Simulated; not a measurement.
## PrSn3: parallel and opposed starts

Does PrSn3 prefer parallel or opposed moments?

Method: PBE with U = 6 eV on Pr f; plane-wave spin-polarised DFT, collinear, default PAW files, self-consistent single point.

In doubt: a part-filled 4f shell, where there is one, can sit in one of many states, so energies may not be the lowest and differences between runs may mislead.

## Step 1: Starting point

Symmetry: Pm-3m, No. 221, cubic system. Conventional cell: a = 4.716 Å, b = 4.716 Å, c = 4.716 Å, α = 90.00°, β = 90.00°, γ = 90.00°. Nearest to Pr lie 12 Sn at 3.33 Å. Nearest to Sn lie 4 Pr at 3.33 Å and 8 Sn at 3.33 Å. Farther neighbours are not listed.

As a file:

```cif
data_structure
_symmetry_space_group_name_H-M 'P 1'
_symmetry_Int_Tables_number 1
_cell_length_a 4.7160
_cell_length_b 4.7160
_cell_length_c 4.7160
_cell_angle_alpha 90.000
_cell_angle_beta 90.000
_cell_angle_gamma 90.000
_cell_volume 104.89
loop_
_atom_site_label
_atom_site_type_symbol
_atom_site_fract_x
_atom_site_fract_y
_atom_site_fract_z
_atom_site_occupancy
Pr1 Pr 0.00000 0.00000 0.00000 1
Sn2 Sn 0.00000 0.50000 0.50000 1
Sn3 Sn 0.50000 0.00000 0.50000 1
Sn4 Sn 0.50000 0.50000 0.00000 1
```

## Step 2: Run 1 (ferro +)

A self-consistent run from these starting moments shows which magnetic state they lead to.

All moments start parallel, the simplest order.

input.yaml reads:

```yaml
crystal:
  lattice:
    - [4.716, 0.0, 0.0]
    - [0.0, 4.716, 0.0]
    - [0.0, 0.0, 4.716]
  atoms:
    - { symbol: Pr, position: [0.0, 0.0, 0.0], spin: 2.0 }
    - { symbol: Sn, position: [0.0, 0.5, 0.5] }
    - { symbol: Sn, position: [0.5, 0.0, 0.5] }
    - { symbol: Sn, position: [0.5, 0.5, 0.0] }
magnetization:
  spin_polarized: true
kpoints:
  mp_grid: { grid: [8, 8, 8] }
hamiltonian:
  xc: pbe
  hubbard: { sites: [{ species: Pr, l: f, u_eff: 6.0 }] }
scf:
  occupations: { method: fermi_dirac, width: 0.15 }
  lower_state_search: "off"
checkpoint:
  write: ground.run
  compress: false
  write_wavefunctions: false
  write_every: 100000
```

Run with:

```console
> dft run input.yaml --threads 2 --pin off --max-ram 5120MiB --backend cpu --events-out ev --progress --plain --runs-dir out
```

Numbers of over 12 decimals in the logs are rounded to 6 here.

The program printed:

```text
Pr: projections on atomic orbitals take those of the free atom [Kr 4d10] 4f3 5s2 5p6 5d0 6s2, of charge +0.00 (hamiltonian.pseudopotentials.projection_atoms); the dataset's partial waves leave at most 1.4e-3 of an orbital's norm unspanned inside its sphere
Sn: projections on atomic orbitals take those of the free atom [Kr] 4d10 5s2 5p2, of charge +0.00 (hamiltonian.pseudopotentials.projection_atoms); the dataset's partial waves leave at most 5.0e-6 of an orbital's norm unspanned inside its sphere
band count auto-derived: 37, from the close of a first SCF at 35 (N_el = 55.0; filled up to band 28; 35 by the electrons, moments and atoms)
Engine: dft, aarch64-unknown-linux-gnu
Pseudopotentials: kind: paw
Pseudopotential: Pr, paw, valence charge 13, recommended cutoff 420 eV (normal), Pr.paw
Pseudopotential: Sn, paw, valence charge 14, recommended cutoff 420 eV (normal), Sn.paw
Functional definition: PBE
  parameter kappa = 0.804
  parameter beta = 0.066725
  exchange = pbe_x(kappa = kappa, mu = beta*pi^2/3)
  correlation = pbe_c(beta = beta)
Crystal: 4 atoms, lattice volume = 104.887 Å³
Basis set: ecut = 420 eV, 2103 PW (Γ)
Bands: 35, of which v1, the nominal top of the filled ones, is band 28 counted from 1 (27 counted from 0)
Symmetry: 48 space group operations
Space group: Pm-3m (ITA 221), of the structure as read, at distance tolerance 4.7e-5 Å
Magnetic group: BNS 221.92 (UNI 1594), of the structure as read, at distance tolerance 4.7e-5 Å
k-points: 35 of 512
Non-local potential: Pr, projectors of the file, l = 0: 3, l = 1: 2, l = 2: 2, l = 3: 3
Non-local potential: Sn, projectors of the file, l = 0: 2, l = 1: 2, l = 2: 2, l = 3: 2
PAW form: soft (Blöchl's): semilocal exchange-correlation on the pseudo side does not see the compensation charge
PAW one-centre angular grid: Pr, 590 points (default); XC on 64 Gauss nodes
PAW one-centre angular grid: Sn, 590 points (default); XC on 64 Gauss nodes
Initial density: superposition of atomic densities (chi_scale 0.1, normalization cell, long waves kept (reshape's long-wave potential 0.00 eV rms))
Starting moments: Σ|m| = 2 μB on 1 of 4 sites
Initial wavefunctions: pseudopotential atomic-orbital guess
Functional: x = pbe(κ = 0.804, μ = 0.219515), c = pbe(β = 0.066725)
SCF iter   1: F=—  HF=-25007.498443 eV  |F-HF|=—  |Δ(HF+E_count)|=         —  Δρ=2.37e-1 (↑2.37e-1 ↓6.50e-2)  dr2=6.05e1  dr2_m=2.09e1  M=4.716 μB ∫|m|=4.772 μB  β_m=1.00  ethr=3.10e-3  ⟨swp⟩=5.8  Hψ=8692  notcnv=0
preconditioner: auto → Kerker (q_TF=auto, 2.450 Å⁻¹)  [metal: Δε(μ)=0.007 eV  Ē_g=14.769 eV  σ=0.150 eV  W_gap=0.01  n_scr=26 (ndim 8)  ℏωp=26.4 eV  f_vac=0.000  D(μ)=10.42/eV (n_scr^D=146)]
spin=Collinear: Kerker preconditioning applied to the charge; magnetization (m = ρ↑ − ρ↓) channel mixes plain (no charge-response kernel on spin).
SCF iter   2: F=—  HF=-25009.322735 eV  |F-HF|=—  |Δ(HF+E_count)|=    1.82e0  Δρ=1.99e-1 (↑1.99e-1 ↓2.54e-2)  dr2=4.09e1  dr2_m=1.02e1  M=0.480 μB ∫|m|=0.537 μB  β_m=0.30  ethr=3.10e-3  ⟨swp⟩=5.9  Hψ=7134  notcnv=0  defer=8
SCF iter   3: F=—  HF=-25005.360246 eV  |F-HF|=—  |Δ(HF+E_count)|=    3.96e0  Δρ=1.07e-1 (↑1.07e-1 ↓2.82e-2)  dr2=1.49e1  dr2_m=2.21e0  M=1.032 μB ∫|m|=1.085 μB  β_m=0.30  ethr=3.10e-3  ⟨swp⟩=5.4  Hψ=7156  notcnv=0  defer=3
SCF iter   4: F=—  HF=-25191.908185 eV  |F-HF|=—  |Δ(HF+E_count)|=    1.87e2  Δρ=6.33e-1 (↑5.71e-1 ↓6.33e-1)  dr2=1.70e3  dr2_m=1.45e0  M=0.060 μB ∫|m|=0.097 μB  β_m=0.30  ethr=3.10e-3  ⟨swp⟩=5.3  Hψ=10384  notcnv=0  defer=2
SCF iter   5: F=—  HF=-25003.100361 eV  |F-HF|=—  |Δ(HF+E_count)|=    1.89e2  Δρ=6.49e-2 (↑1.67e-2 ↓6.49e-2)  dr2=2.93e0  dr2_m=1.46e0  M=1.563 μB ∫|m|=1.599 μB  β_m=1.00  ethr=3.10e-3  ⟨swp⟩=12.4  Hψ=18604  notcnv=0  defer=151
SCF iter   6: F=—  HF=-25003.939257 eV  |F-HF|=—  |Δ(HF+E_count)|=   8.39e-1  Δρ=5.78e-2 (↑5.78e-2 ↓2.24e-2)  dr2=1.64e0  dr2_m=1.53e0  M=2.521 μB ∫|m|=2.551 μB  β_m=1.00  ethr=3.10e-3  ⟨swp⟩=6.1  Hψ=6274  notcnv=0  defer=56
SCF iter   7: F=—  HF=-25005.652943 eV  |F-HF|=—  |Δ(HF+E_count)|=    1.71e0  Δρ=6.19e-2 (↑6.19e-2 ↓5.44e-3)  dr2=5.12e0  dr2_m=8.72e-1  M=2.904 μB ∫|m|=2.977 μB  β_m=1.00  ethr=2.99e-3  ⟨swp⟩=4.1  Hψ=4286  notcnv=0  defer=93
SCF iter   8: F=—  HF=-25006.644605 eV  |F-HF|=—  |Δ(HF+E_count)|=   9.92e-1  Δρ=8.56e-2 (↑8.56e-2 ↓7.55e-3)  dr2=9.32e0  dr2_m=1.72e0  M=1.643 μB ∫|m|=1.712 μB  β_m=0.30  ethr=2.99e-3  ⟨swp⟩=11.8  Hψ=14052  notcnv=2  defer=90
SCF iter   9: F=—  HF=-25007.062341 eV  |F-HF|=—  |Δ(HF+E_count)|=   4.18e-1  Δρ=4.34e-2 (↑4.34e-2 ↓3.61e-3)  dr2=2.59e0  dr2_m=4.33e-1  M=2.854 μB ∫|m|=2.938 μB  β_m=1.00  ethr=2.99e-3  ⟨swp⟩=9.3  Hψ=9718  notcnv=0  defer=170
SCF iter  10: F=—  HF=-25007.660714 eV  |F-HF|=—  |Δ(HF+E_count)|=   5.98e-1  Δρ=3.56e-2 (↑3.56e-2 ↓6.34e-3)  dr2=2.05e0  dr2_m=2.61e-1  M=2.888 μB ∫|m|=2.977 μB  β_m=1.00  ethr=2.99e-3  ⟨swp⟩=7.9  Hψ=5948  notcnv=0  defer=147
[...]
spin-set hold released at iteration 15 (site moments contracting): the magnetisation degrees of freedom join the quasi-Newton model from the next iteration; the mixer history was flushed
[...]
SCF iter  18: F=—  HF=-25007.919740 eV  |F-HF|=—  |Δ(HF+E_count)|=   3.80e-3  Δρ=2.23e-4 (↑1.98e-4 ↓2.23e-4)  dr2=1.89e-4  dr2_m=2.38e-5  M=2.701 μB ∫|m|=2.788 μB  β_m=0.67  ethr=4.92e-7  ⟨swp⟩=4.1  Hψ=5578  notcnv=0  defer=14
SCF iter  19: F=—  HF=-25007.919718 eV  |F-HF|=—  |Δ(HF+E_count)|=   2.19e-5  Δρ=2.87e-4 (↑2.87e-4 ↓1.03e-4)  dr2=3.77e-5  dr2_m=3.01e-5  M=2.705 μB ∫|m|=2.793 μB  β_m=0.83  ethr=3.43e-7  ⟨swp⟩=2.5  Hψ=3060  notcnv=0  defer=7
SCF iter  20: F=—  HF=-25007.919755 eV  |F-HF|=—  |Δ(HF+E_count)|=   3.66e-5  Δρ=3.57e-4 (↑3.57e-4 ↓2.79e-5)  dr2=1.64e-4  dr2_m=2.99e-5  M=2.708 μB ∫|m|=2.796 μB  β_m=0.92  ethr=6.86e-8  ⟨swp⟩=2.8  Hψ=4878  notcnv=0  defer=7
SCF iter  21: F=—  HF=-25007.919740 eV  |F-HF|=—  |Δ(HF+E_count)|=   1.43e-5  Δρ=8.50e-6 (↑8.50e-6 ↓4.07e-6)  dr2=1.27e-7  dr2_m=1.76e-8  M=2.705 μB ∫|m|=2.794 μB  β_m=0.96  ethr=6.86e-8  ⟨swp⟩=2.6  Hψ=4818  notcnv=0  defer=4
SCF iter  22: F=—  HF=-25007.919740 eV  |F-HF|=—  |Δ(HF+E_count)|=   4.69e-9  Δρ=9.49e-6 (↑9.49e-6 ↓1.81e-6)  dr2=1.19e-7  dr2_m=2.13e-8  M=2.705 μB ∫|m|=2.794 μB  β_m=0.98  ethr=1.82e-10  ⟨swp⟩=12.2  Hψ=12268  notcnv=0
SCF iter  23: F=-25007.919740 eV  HF=-25007.919740 eV  |F-HF|=2.39e-9  |Δ(HF+E_count)|=   7.41e-9  Δρ=1.23e-6 (↑1.23e-6 ↓6.97e-7)  dr2=4.46e-9  dr2_m=2.63e-10  M=2.705 μB ∫|m|=2.794 μB  ethr=1.82e-10  ⟨swp⟩=1.1  Hψ=6893  notcnv=0
SCF 1, on 35 bands, converged in 23 iterations: F = -25007.919740 eV; the run's SCF on all bands comes behind
  greatest PAW one-centre occupation: 1.004 electrons in one spin orbital (limit 2), on the Pr atom at site 0 (counted from 0), in its partial waves of l = 0
The result of the SCF on 35 bands, without forces or a stress, told ahead of the SCF on all bands, whose result is the run's:
SCF converged after 23 iterations
Magnetization: 2.7054 μB (28.8527 up, 26.1473 down)
Absolute magnetization: 2.7854 μB (∫|ρ↑−ρ↓|, with the PAW one-centre terms)
Spin contamination: 0.1871 ħ² per cell (⟨S²⟩ above its minimum at these occupations)
Per-site moments (μB) at R_I (Å): [(2.587523, 1.375570), (0.00375742, 1.375570), (0.00375742, 1.375570), (0.00375742, 1.375570)]
Free energy (F): -25007.919740 eV
Harris-Foulkes:  -25007.919740 eV  (|F-HF|=2.39e-9)
Internal energy: -25007.756986 eV  (E = F + TS)
E sigma→0 (E₀):  -25007.838363 eV
Entropy (-TS):   -0.162754 eV (-40.689 meV/atom)
Fermi energy:    12.639019 eV
--- Per-component energies (eV) ---
  E_band       = -179.406398
  E_kinetic    = 897.141766
  E_local      = -2881.918957  (includes V_loc(G=0)·N_el)
  E_nonlocal   = -13.477048
  E_hartree    = 1716.854629
  E_xc         = -1367.713304
  E_vxc        = -529.287894  (∫ρ·V_xc dr)
  E_hubbard    = 1.025047  (on-site DFT+U / exact-exchange correction)
  E_vhub       = -6.120950  (the Hubbard potential's part of the band-sum identity)
  E_paw        = -18063.626950  (= ΣΔE_a)
  E_vpaw       = -1079.453101  (= ΣTr[D̂ρ^β])
  E_aug_tail   = -0.000002  (compensation charges beyond the density's cutoff)
  E_ewald      = -5296.042169
  E_smearing   = -0.162754  (= −TS)
  E_closure    = 0.000000  (closes the sum)
  Σ components = -25007.919740   (vs F -25007.919740, Δ=0.00e0)
--- Band table (eV; the first three rows and the last of 70) ---
  k-point 0 ↑: bands = [... 24 lower, 10.0298, 11.5252, 11.5252, 11.5252, 14.5410, 14.5410, 14.5410, 14.8686, ... 3 higher]
  k-point 1 ↑: bands = [... 24 lower, 10.3981, 11.4774, 11.5193, 11.5193, 13.7834, 13.9425, 13.9425, 14.5692, ... 3 higher]
  k-point 2 ↑: bands = [... 24 lower, 11.1931, 11.2826, 11.5205, 11.5205, 12.8253, 13.4512, 13.4512, 14.6407, ... 3 higher]
  k-point 34 ↓: bands = [... 24 lower, 9.9182, 9.9182, 15.3143, 16.5249, 16.5249, 17.4947, 17.4947, 17.4947, ... 3 higher]
Bands: 37, of which v1, the nominal top of the filled ones, is band 28 counted from 1 (27 counted from 0)
Initial density: handed on by an earlier stage of this run
Starting moments: Σ|m| = 2 μB on 1 of 4 sites; this step starts from the density that it was given
iter 1 solved again at ethr=2.09e-7 eV; its pass at ethr=3.10e-3 eV (dr2=1.15e-4 eV) is discarded
SCF iter   1: F=—  HF=-25007.919740 eV  |F-HF|=—  |Δ(HF+E_count)|=         —  Δρ=1.18e-6 (↑1.18e-6 ↓6.55e-7)  dr2=4.59e-9  dr2_m=2.18e-10  M=2.705 μB ∫|m|=2.794 μB  β_m=0.30  ethr=2.09e-7  ⟨swp⟩=3.2  Hψ=17799  notcnv=0
eigensolver tolerance schedule: the retry pair's looser diagonalisation over-reported the residual by 24996.89 of it (diagonalisation noise at an unbounded share of the residual, at the tolerance the schedule requests for it); recorded, not acted on — ethr = c·dr2/N_el stays at c = 1.0e-1
preconditioner: auto → Kerker (q_TF=auto, 2.450 Å⁻¹)  [metal: Δε(μ)=0.044 eV  Ē_g=18.647 eV  σ=0.150 eV  W_gap=0.07  n_scr=26 (ndim 8)  ℏωp=26.4 eV  f_vac=0.000  D(μ)=2.11/eV (n_scr^D=18)]
spin=Collinear: Kerker preconditioning applied to the charge; magnetization (m = ρ↑ − ρ↓) channel mixes plain (no charge-response kernel on spin).
SCF iter   2: F=—  HF=-25007.919740 eV  |F-HF|=—  |Δ(HF+E_count)|=   5.44e-7  Δρ=6.08e-7 (↑6.08e-7 ↓5.77e-7)  dr2=1.91e-9  dr2_m=2.57e-11  M=2.705 μB ∫|m|=2.794 μB  β_m=0.35  ethr=8.35e-12  ⟨swp⟩=8.4  Hψ=12216  notcnv=0
SCF iter   3: F=-25007.919740 eV  HF=-25007.919740 eV  |F-HF|=1.42e-10  |Δ(HF+E_count)|=  2.55e-11  Δρ=4.46e-7 (↑4.42e-7 ↓4.46e-7)  dr2=1.33e-9  dr2_m=5.80e-12  M=2.705 μB ∫|m|=2.794 μB  ethr=3.47e-12  ⟨swp⟩=1.1  Hψ=5557  notcnv=0
SCF 2 converged in 3 iterations: F = -25007.919740 eV  dr2 = 1.33e-9
SCF converged after 26 iterations (23 of them on 35 bands)
Magnetization: 2.7054 μB (28.8527 up, 26.1473 down)
Absolute magnetization: 2.7854 μB (∫|ρ↑−ρ↓|, with the PAW one-centre terms)
Spin contamination: 0.1871 ħ² per cell (⟨S²⟩ above its minimum at these occupations)
Per-site moments (μB) at R_I (Å): [(2.587533, 1.375570), (0.00375714, 1.375570), (0.00375714, 1.375570), (0.00375714, 1.375570)]
Free energy (F): -25007.919740 eV
Harris-Foulkes:  -25007.919740 eV  (|F-HF|=1.42e-10)
Internal energy: -25007.756988 eV  (E = F + TS)
E sigma→0 (E₀):  -25007.838364 eV
Entropy (-TS):   -0.162753 eV (-40.688 meV/atom)
Fermi energy:    12.639013 eV
--- Per-component energies (eV) ---
  E_band       = -179.406280
  E_kinetic    = 897.142005
  E_local      = -2881.919455  (includes V_loc(G=0)·N_el)
  E_nonlocal   = -13.476639
  E_hartree    = 1716.854648
  E_xc         = -1367.713300
  E_vxc        = -529.287887  (∫ρ·V_xc dr)
  E_hubbard    = 1.025027  (on-site DFT+U / exact-exchange correction)
  E_vhub       = -6.120964  (the Hubbard potential's part of the band-sum identity)
  E_paw        = -18063.627103  (= ΣΔE_a)
  E_vpaw       = -1079.453107  (= ΣTr[D̂ρ^β])
  E_aug_tail   = -0.000002  (compensation charges beyond the density's cutoff)
  E_ewald      = -5296.042169
  E_smearing   = -0.162753  (= −TS)
  E_closure    = 0.000000  (closes the sum)
  Σ components = -25007.919740   (vs F -25007.919740, Δ=0.00e0)
--- Band table (eV; the first three rows and the last of 70) ---
  k-point 0 ↑: bands = [... 24 lower, 10.0298, 11.5252, 11.5252, 11.5252, 14.5410, 14.5410, 14.5410, 14.8686, ... 5 higher]
  k-point 1 ↑: bands = [... 24 lower, 10.3981, 11.4774, 11.5192, 11.5192, 13.7834, 13.9425, 13.9425, 14.5692, ... 5 higher]
  k-point 2 ↑: bands = [... 24 lower, 11.1931, 11.2826, 11.5205, 11.5205, 12.8252, 13.4512, 13.4512, 14.6407, ... 5 higher]
  k-point 34 ↓: bands = [... 24 lower, 9.9182, 9.9182, 15.3143, 16.5249, 16.5249, 17.4947, 17.4947, 17.4947, ... 5 higher]
Occupation matrices written to <dir>
```

Run time: 26 s. Hardware: 2 threads of Arm Neoverse V2, shared host; peak memory 0.56 GiB.

In the SCF lines HF is the Harris–Foulkes energy and dr2 the Hartree energy of the density residual, in eV; the loop may stop once dr2 is under the threshold and the program's other checks hold. Hψ counts applications of the Hamiltonian.

Site moment by atom:

```tsv
atom	site moment (μB)
Pr1	2.59
Sn2	0.00
Sn3	0.00
Sn4	0.00
```

The run ends ferromagnetic, with moments up to 2.59 μB.

## Step 3: Order 2, typed as antiferro q=(0,1/2,1/2) +−

Wavevectors q are in fractions of the reciprocal vectors of the first cell as typed.

Now an order with opposed moments, at the same cutoff and smearing.

The cell is doubled to 8 atoms to hold this order.

input.yaml, the sections that differ from step 2:

```yaml
crystal:
  lattice:
    - [4.716, 0.0, 0.0]
    - [0.0, 9.432, 0.0]
    - [0.0, 4.716, 4.716]
  atoms:
    - { symbol: Pr, position: [0.0, 0.0, 0.0], spin: 2.0 }
    - { symbol: Pr, position: [0.0, 0.5, 0.0], spin: -2.0 }
    - { symbol: Sn, position: [0.0, 0.0, 0.5] }
    - { symbol: Sn, position: [0.0, 0.5, 0.5] }
    - { symbol: Sn, position: [0.5, 0.75, 0.5] }
    - { symbol: Sn, position: [0.5, 0.25, 0.5] }
    - { symbol: Sn, position: [0.5, 0.25, 0.0] }
    - { symbol: Sn, position: [0.5, 0.75, 0.0] }
kpoints:
  mp_grid: { grid: [8, 4, 8] }
# magnetization, hamiltonian, scf, checkpoint: as in step 2
```

The program printed:

```text
[...]
Crystal: 8 atoms, lattice volume = 209.774 Å³
Basis set: ecut = 420 eV, 4151 PW (Γ)
Bands: 69, of which v1, the nominal top of the filled ones, is band 55 counted from 1 (54 counted from 0)
Symmetry: 16 space group operations
[...]
k-points: 45 of 256
[...]
Starting moments: Σ|m| = 4 μB on 2 of 8 sites
Starting magnetic order: antiferromagnet; a translation exchanges its spin sublattices: spin-degenerate at every k-point
[...]
SCF iter   1: F=—  HF=-50015.024163 eV  |F-HF|=—  |Δ(HF+E_count)|=         —  Δρ=1.74e-1 (↑1.74e-1 ↓1.74e-1)  dr2=1.21e2  dr2_m=4.18e1  M=0.000 μB ∫|m|=9.719 μB  β_m=1.00  ethr=3.10e-3  ⟨swp⟩=6.1  Hψ=10775  notcnv=0
[...]
SCF iter  22: F=-50015.863865 eV  HF=-50015.863865 eV  |F-HF|=3.19e-8  |Δ(HF+E_count)|=   4.08e-8  Δρ=2.81e-6 (↑2.81e-6 ↓2.81e-6)  dr2=4.27e-8  dr2_m=7.47e-9  M=0.000 μB ∫|m|=5.763 μB  ethr=9.09e-11  ⟨swp⟩=14.5  Hψ=16127  notcnv=0
SCF 1, on 69 bands, converged in 22 iterations: F = -50015.863865 eV; the run's SCF on all bands comes behind
[...]
SCF converged after 22 iterations
Magnetization: 0.0000 μB (55.0000 up, 55.0000 down)
Absolute magnetization: 5.7666 μB (∫|ρ↑−ρ↓|, with the PAW one-centre terms)
[...]
Per-site moments (μB) at R_I (Å): [(2.609715, 1.375570), (-2.609715, 1.375570), (5.079238524523103e-16, 1.375570), (-4.735433847098002e-16, 1.375570), (1.3070463044233533e-16, 1.375570), (-1.3070463044233565e-16, 1.375570), (-2.6053187072034303e-16, 1.375570), (2.5015183116628e-16, 1.375570)]
Free energy (F): -50015.863865 eV
[...]
Internal energy: -50015.550297 eV  (E = F + TS)
E sigma→0 (E₀):  -50015.707081 eV
Entropy (-TS):   -0.313568 eV (-39.196 meV/atom)
Fermi energy:    12.638057 eV
[...]
--- Band table (eV; the first three rows and the last of 90) ---
  k-point 0 ↑: bands = [... 51 lower, 11.7135, 11.7135, 11.9058, 12.6168, 13.7576, 13.7576, 14.7162, 14.7370, ... 10 higher]
  k-point 1 ↑: bands = [... 51 lower, 11.5691, 11.6674, 11.9970, 13.1351, 13.1958, 13.6817, 13.6854, 13.8741, ... 10 higher]
  k-point 2 ↑: bands = [... 51 lower, 11.4711, 11.9606, 12.0180, 12.3318, 12.8822, 13.3332, 13.3588, 13.6829, ... 10 higher]
  k-point 44 ↓: bands = [... 51 lower, 11.5097, 11.5307, 11.9096, 12.0842, 13.5351, 13.9215, 14.5773, 14.8529, ... 10 higher]
Bands: 72, of which v1, the nominal top of the filled ones, is band 55 counted from 1 (54 counted from 0)
[...]
SCF iter   3: F=-50015.863865 eV  HF=-50015.863865 eV  |F-HF|=3.72e-9  |Δ(HF+E_count)|=   1.99e-9  Δρ=4.19e-7 (↑4.19e-7 ↓4.19e-7)  dr2=4.98e-10  dr2_m=1.46e-10  M=0.000 μB ∫|m|=5.763 μB  ethr=1.27e-12  ⟨swp⟩=1.6  Hψ=8760  notcnv=0
SCF 2 converged in 3 iterations: F = -50015.863865 eV  dr2 = 4.98e-10
SCF converged after 25 iterations (22 of them on 69 bands)
Magnetization: 0.0000 μB (55.0000 up, 55.0000 down)
Absolute magnetization: 5.7667 μB (∫|ρ↑−ρ↓|, with the PAW one-centre terms)
[...]
Per-site moments (μB) at R_I (Å): [(2.609750, 1.375570), (-2.609750, 1.375570), (1.7015763108471305e-16, 1.375570), (-1.241699171541544e-16, 1.375570), (-6.655528315344639e-17, 1.375570), (6.655528315344631e-17, 1.375570), (-5.096258436940583e-17, 1.375570), (4.058269577754372e-17, 1.375570)]
Free energy (F): -50015.863865 eV
[...]
Internal energy: -50015.550309 eV  (E = F + TS)
E sigma→0 (E₀):  -50015.707087 eV
Entropy (-TS):   -0.313555 eV (-39.194 meV/atom)
Fermi energy:    12.638036 eV
[...]
--- Band table (eV; the first three rows and the last of 90) ---
  k-point 0 ↑: bands = [... 51 lower, 11.7135, 11.7135, 11.9058, 12.6168, 13.7576, 13.7576, 14.7162, 14.7370, ... 13 higher]
  k-point 1 ↑: bands = [... 51 lower, 11.5691, 11.6673, 11.9969, 13.1351, 13.1958, 13.6817, 13.6853, 13.8741, ... 13 higher]
  k-point 2 ↑: bands = [... 51 lower, 11.4710, 11.9606, 12.0180, 12.3318, 12.8822, 13.3332, 13.3588, 13.6829, ... 13 higher]
  k-point 44 ↓: bands = [... 51 lower, 11.5097, 11.5307, 11.9095, 12.0841, 13.5351, 13.9215, 14.5773, 14.8529, ... 13 higher]
Occupation matrices written to <dir>
```

The job ended after 83 s (2 threads; peak memory 1.4 GiB; 2.8 min of CPU time).

Site moment by atom:

```tsv
atom	site moment (μB)
Pr1	2.61
Pr2	-2.61
Sn3	0.00
Sn4	0.00
Sn5	0.00
Sn6	0.00
Sn7	0.00
Sn8	0.00
```

The run ends antiferromagnetic, with moments up to 2.61 μB, 3.05 meV an atom below the first run in free energy.

(Part 1 of 2 ends here.)

[Logs and program files are shortened in this print: banners, set-up blocks, solver, clock and traceback lines can be left out without a mark of their own.]

[Logs are printed without paths, hosts, clocks, repeated set-up lines and the standing remarks that a program may print on its own settings, such as how far it seeks lower states.]

[Hosts, paths, dates, database ids (printed as entryN), source tags and the programs' standing remarks are cut or masked in the printed files.]

[Where a cell is said to come from a database of computed structures, the database is the Materials Project.]
